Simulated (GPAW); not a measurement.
## InP: second-harmonic generation and kin

Wanted: χ(2) of InP below and across the gap. The cell comes from an older database entry, whose edges can differ from later determinations, mostly by under a per cent.

Method: DFT, PBE, plane-wave PAW (GPAW data sets), scalar-relativistic, independent-particle second-harmonic generation, in GPAW 26.7.0.

The database entry behind the starting cell differs from later determinations by our own check (0.1 to 0.3 % short, probably kX units), so it need not match the best structure at ambient conditions.

## 1. The structure

It takes space group F-43m (No. 216, cubic). Conventional cell: a = 5.861 Å, b = 5.861 Å, c = 5.861 Å, α = 90.00°, β = 90.00°, γ = 90.00°. In has 4 P at 2.54 Å nearest. Nearest to P lie 4 In at 2.54 Å. Farther neighbours are not listed.

Coordinates:

```
In P
1.0
     0.00000    2.93050    2.93050
     2.93050    0.00000    2.93050
     2.93050    2.93050    0.00000
In P
1 1
Direct
  0.00000 0.00000 0.00000
  0.75000 0.75000 0.75000
```

## 2. Ground state

The self-consistent density comes first; it also tells whether there is a gap, which decides the occupations and the need for a Drude term.

This step: DFT, PBE, plane-wave PAW (GPAW data sets), scalar-relativistic, ground state (GPAW 26.7.0).

gs.py

```python
from ase import Atoms
from ase.dft.bandgap import bandgap
from gpaw import GPAW, PW, FermiDirac

atoms = Atoms(['In', 'P'],
              cell=[[0.000000000000, 2.930500000000, 2.930500000000],
                    [2.930500000000, 0.000000000000, 2.930500000000],
                    [2.930500000000, 2.930500000000, 0.000000000000]],
              scaled_positions=[[0.000000000000, 0.000000000000, 0.000000000000],
                                [0.750000000000, 0.750000000000, 0.750000000000]],
              pbc=[True, True, True])
atoms.calc = GPAW(mode=PW(500), xc='PBE', kpts={'size': (7, 7, 7), 'gamma': True},
                  occupations=FermiDirac(0.05), maxiter=150, txt='gs.txt')
print('energy (eV)', atoms.get_potential_energy())
print('Fermi level (eV)', atoms.calc.get_fermi_level())
print('valence electrons', atoms.calc.get_number_of_electrons())
print('gap (eV)', bandgap(atoms.calc, output=None)[0])
print('direct gap (eV)', bandgap(atoms.calc, direct=True, output=None)[0])
atoms.calc.write('gs.gpw')
```

Run with:

```console
$ OMP_NUM_THREADS=1 python gs.py
```

Numbers of over 12 decimals in the logs are rounded to 6 here.

Log:

```text
__  _  _
 | _ |_)|_||  |
 |__||  | ||/\| - 26.7.0

Versions:
  Python: 3.12.14
  ASE:    3.29.0
  Numpy:  2.5.5
  Scipy:  1.18.1
  Libxc:  7.0.0

Input parameters:
  mode=PW(ecut=500.0),
  kpts=MonkhorstPack(size=(7, 7, 7), gamma=True),
  maxiter=150,
  occupations=Occupations(name='fermi-dirac', width=0.05, fixmagmom=False),
  xc=XC(name='PBE')

Diagonalizing LCAO Hamiltonian
Converting LCAO to pw mode

[...]
|          1 |        -9.181 |     2.000 |
|          2 |        -9.181 |     2.000 |
[...]
|         11 |         8.983 |     0.000 |
|         12 |         8.983 |     0.000 |

Gap: 0.709 eV
Transition (v -> c):
  (s=0, k=0, n=8, [0.00, 0.00, 0.00]) -> (s=0, k=0, n=9, [0.00, 0.00, 0.00])
No difference between direct/indirect transitions

--- standard output ---
energy (eV) -8.593269
Fermi level (eV) 5.303235
valence electrons 18.0
gap (eV) 0.709453
direct gap (eV) 0.709453
[key lines of the parts left out:]
Converged in 9 steps
Free energy:      -8.593273
dipole moment: (-16.909770, -16.909770, -16.909770)  # |e|*Ang
```

Elapsed: 8.8 s, on 1 thread of Arm Neoverse V1, shared host; peak memory 0.14 GiB.

Read-outs, printed or worked out from the files:

* energy: -8.593 eV
* Fermi energy: 5.303 eV
* gap on the k-mesh: 0.7095 eV
* direct gap on the mesh: 0.7095 eV
* electrons: 18

There is a gap, 0.71 eV on this mesh (points off the mesh can give less).

## 3. Momentum matrix elements

First the matrix elements, on the mesh without point-group folding.

This step: DFT, PBE, plane-wave PAW (GPAW data sets), scalar-relativistic, bands at fixed density, momentum matrix elements (GPAW 26.7.0).

nlo.py

```python
from ase.dft.bandgap import bandgap
from gpaw import GPAW, FermiDirac
from gpaw.nlopt.matrixel import make_nlodata

calc = GPAW('gs.gpw').fixed_density(kpts={'size': (10, 10, 10), 'gamma': False}, nbands=27, convergence={'bands': 21},
                                    occupations=FermiDirac(0.001), symmetry={'point_group': False, 'time_reversal': True}, txt='nlo.txt')
print('gap (eV)', bandgap(calc, output=None)[0])
print('direct gap (eV)', bandgap(calc, direct=True, output=None)[0])
print('top band over the Fermi level (eV)', min(calc.get_eigenvalues(kpt=k)[20] for k in range(len(calc.get_ibz_k_points()))) - calc.get_fermi_level())
calc.write('nlo.gpw', mode='all')
make_nlodata('nlo.gpw', ni=0, nf=21).write('mml.npz')
```

Run with:

```console
$ OMP_NUM_THREADS=1 python nlo.py
```

Log:

```text
Diagonalizing LCAO Hamiltonian
Converting LCAO to pw mode
convergence criteria:
- Maximum integral of absolute [eigenst]ate change: 4e-08 eV^2 / valence electron
maximum number of iterations: 150

SCF iterations
|iter     |      energy | eigst |  dens |
|iter:   1||             | +2.71 |       |
|iter:   2||             | +0.80 |       |
|iter:   3||             | -0.99 |       |
|iter:   4||             | -2.57 |       |
|iter:   5||             | -4.03 |       |
|iter:   6||             | -5.37 |       |
|iter:   7||             | -6.69 |       |
[...]
Versions:
  Python: 3.12.14
  ASE:    3.29.0
  Numpy:  2.5.5
  Scipy:  1.18.1
  Libxc:  7.0.0

Input parameters:
  mode=PW(ecut=500.0),
  convergence={'bands': 21},
  gpts=array([24, 24, 24]),
  kpts=MonkhorstPack(size=(10, 10, 10), gamma=False),
  maxiter=150,
  nbands=27,
  occupations=Occupations(name='fermi-dirac', width=0.001, fixmagmom=False),
  parallel={},
  symmetry=Symmetry(point_group=False),
  xc=XC(name='PBE')

--- standard output ---
gap (eV) 1.095446
direct gap (eV) 1.095446
top band over the Fermi level (eV) 15.038706
At least 0.02 GB of memory is required on master.
Calculating momentum matrix elements for spin channel 0.
14.225483s |----------------------------------------| Time: 6.946s
```

Wall time 5.3 min (1 thread); peak memory 0.63 GiB.

This step gave:

```
direct gap on the mesh : 1.095 eV
```

## 4. Second-harmonic generation

The second-order response, which needs sums over three bands.

This step: DFT, PBE, plane-wave PAW (GPAW data sets), scalar-relativistic, independent-particle second-harmonic generation (GPAW 26.7.0).

shg.py

```python
import numpy as np
from gpaw.mpi import world
from gpaw.nlopt.basic import NLOData
from gpaw.nlopt.shg import get_shg

nlodata = NLOData.load('mml.npz', comm=world)
w = np.linspace(0.05, 6, 121)
for pol in ['xyz']:
    x = get_shg(nlodata, freqs=w, eta=0.05, pol=pol, eshift=0, gauge='lg', out_name=f'shg_{pol}.npy')
    np.savetxt(f'shg_{pol}.txt', np.c_[w, x[1].real * 1e12, x[1].imag * 1e12], fmt='%.5g', header='eV, Re and Im chi(2) in pm/V')
```

Run with:

```console
$ OMP_NUM_THREADS=1 python shg.py
```

Log:

```text

--- standard output ---
Calculating SHG spectrum (in 1 cores).
Calculation in the lg gauge for element xyz.
At least 60.56 MB of memory is required.
56.655169s |----------------------------------------| Time: 28.230s
```

Run time: 29 s. Hardware: 1 thread; peak memory 0.1 GiB.

This step gave:

- largest chi(2) component at low energy: 184.2 pm/V
- largest chi(2) at a resonance: 867.6 pm/V

Sum at mesh points, not converged in k. Table of |χ(2)(−2ω;ω,ω)|, xyz by pump photon energy:

| pump photon energy (eV) | \|χ(2)(−2ω;ω,ω)\|, xyz (pm/V) |
| --- | --- |
| 0.2 | 193 |
| 0.4 | 234 |
| 0.6 | 202 |
| 0.8 | 437 |
| 1.0 | 261 |
| 1.2 | 562 |
| 1.4 | 546 |
| 1.6 | 377 |
| 1.8 | 115 |
| 2.0 | 375 |
| 2.2 | 590 |
| 2.4 | 699 |
| 2.6 | 584 |
| 2.8 | 484 |
| 3.0 | 103 |
| 3.2 | 206 |
| 3.4 | 95.6 |
| 3.6 | 220 |
| 3.8 | 130 |
| 4.0 | 351 |
| 4.2 | 183 |
| 4.4 | 160 |
| 4.6 | 84.6 |
| 4.8 | 25.3 |
| 5.0 | 81.7 |
| 5.2 | 27.9 |
| 5.4 | 67.5 |
| 5.6 | 22.7 |
| 5.8 | 2.50 |
| 6.0 | 32.7 |

## 5. Shift current

Without inversion, absorption moves charge within the cell, which gives a direct current under uniform light.

This step: DFT, PBE, plane-wave PAW (GPAW data sets), scalar-relativistic, independent-particle shift current (GPAW 26.7.0).

shift.py

```python
import numpy as np
from gpaw.mpi import world
from gpaw.nlopt.basic import NLOData
from gpaw.nlopt.shift import get_shift

nlodata = NLOData.load('mml.npz', comm=world)
w = np.linspace(0.0, 8, 121)
for pol in ['xyz']:
    x = get_shift(nlodata, freqs=w, eta=0.2, pol=pol, eshift=0, Etol=0.01, out_name=f'shift_{pol}.npy')
    np.savetxt(f'shift_{pol}.txt', np.c_[w, x[1].real * 1e6], fmt='%.5g', header='eV, sigma in uA/V^2')
```

Run with:

```console
$ OMP_NUM_THREADS=1 python shift.py
```

Log:

```text

--- standard output ---
Calculating shift current (in 1 cores).
Calculation for element xyz.
At least 60.56 MB of memory is required.
2.294779s |----------------------------------------| Time: 0.990s
```

The job ended after 1.9 s (1 thread; peak memory 0.1 GiB).

Read-outs, printed or worked out from the files:

- largest shift conductivity in size: 51.70 uA/V²

Sum at mesh points, not converged in k. The shift-current conductivity, xyz by photon energy:

photon energy (eV), shift-current conductivity, xyz (uA/V²) and a bar:
```
      0.0        0.0 
      0.2        0.3 
      0.4        0.6 
      0.6        1.1 #
      0.8        2.2 #
      1.0        5.0 ###
      1.2        5.5 ###
      1.4        4.5 ###
      1.6        6.2 ####
      1.8        9.0 #####
      2.0        8.8 #####
      2.2       10.3 ######
      2.4       15.3 #########
      2.6       17.4 ##########
      2.8       19.4 ###########
      3.0       19.2 ###########
      3.2       19.7 ############
      3.4       23.4 ##############
      3.6       25.9 ###############
      3.8       33.9 ####################
      4.0       44.6 ##########################
      4.2       50.6 ##############################
      4.4       50.8 ##############################
      4.6       42.7 #########################
      4.8       37.4 ######################
      5.0       34.7 #####################
      5.2       32.1 ###################
      5.4       32.2 ###################
      5.6       30.9 ##################
      5.8       28.4 #################
      6.0       25.3 ###############
      6.2       22.4 #############
      6.4       19.8 ############
      6.6       16.7 ##########
      6.8       13.3 ########
      7.0       10.8 ######
      7.2        9.9 ######
      7.4        9.3 ######
      7.6        8.7 #####
      7.8        7.8 #####
      8.0        6.7 ####
```

## 6. What came out

```json
{"largest chi(2) component at low energy (second-harmonic generation, xyz)": "184 pm/V", "largest shift conductivity in size (shift current)": "51.7 uA/V²"}
```

In words: The largest component at low energy is 184 pm/V; the highest resonance of the components run reaches 868 pm/V on the program's fine grid, a height that hangs on mesh and broadening. Heights and fine structure depend on the k-mesh and the broadening typed. These are independent-particle sums without local fields or excitons, and a gap that is too small makes χ(2) too large.

[Machine, clock and banner lines and Python warnings are left out of the logs.]

[Logs are printed without paths, hosts, clocks, repeated set-up lines and the standing remarks that a program may print on its own settings, such as how far it seeks lower states.]

[Hosts, paths, dates, database ids (printed as entryN), source tags and the programs' standing remarks are cut or masked in the printed files.]
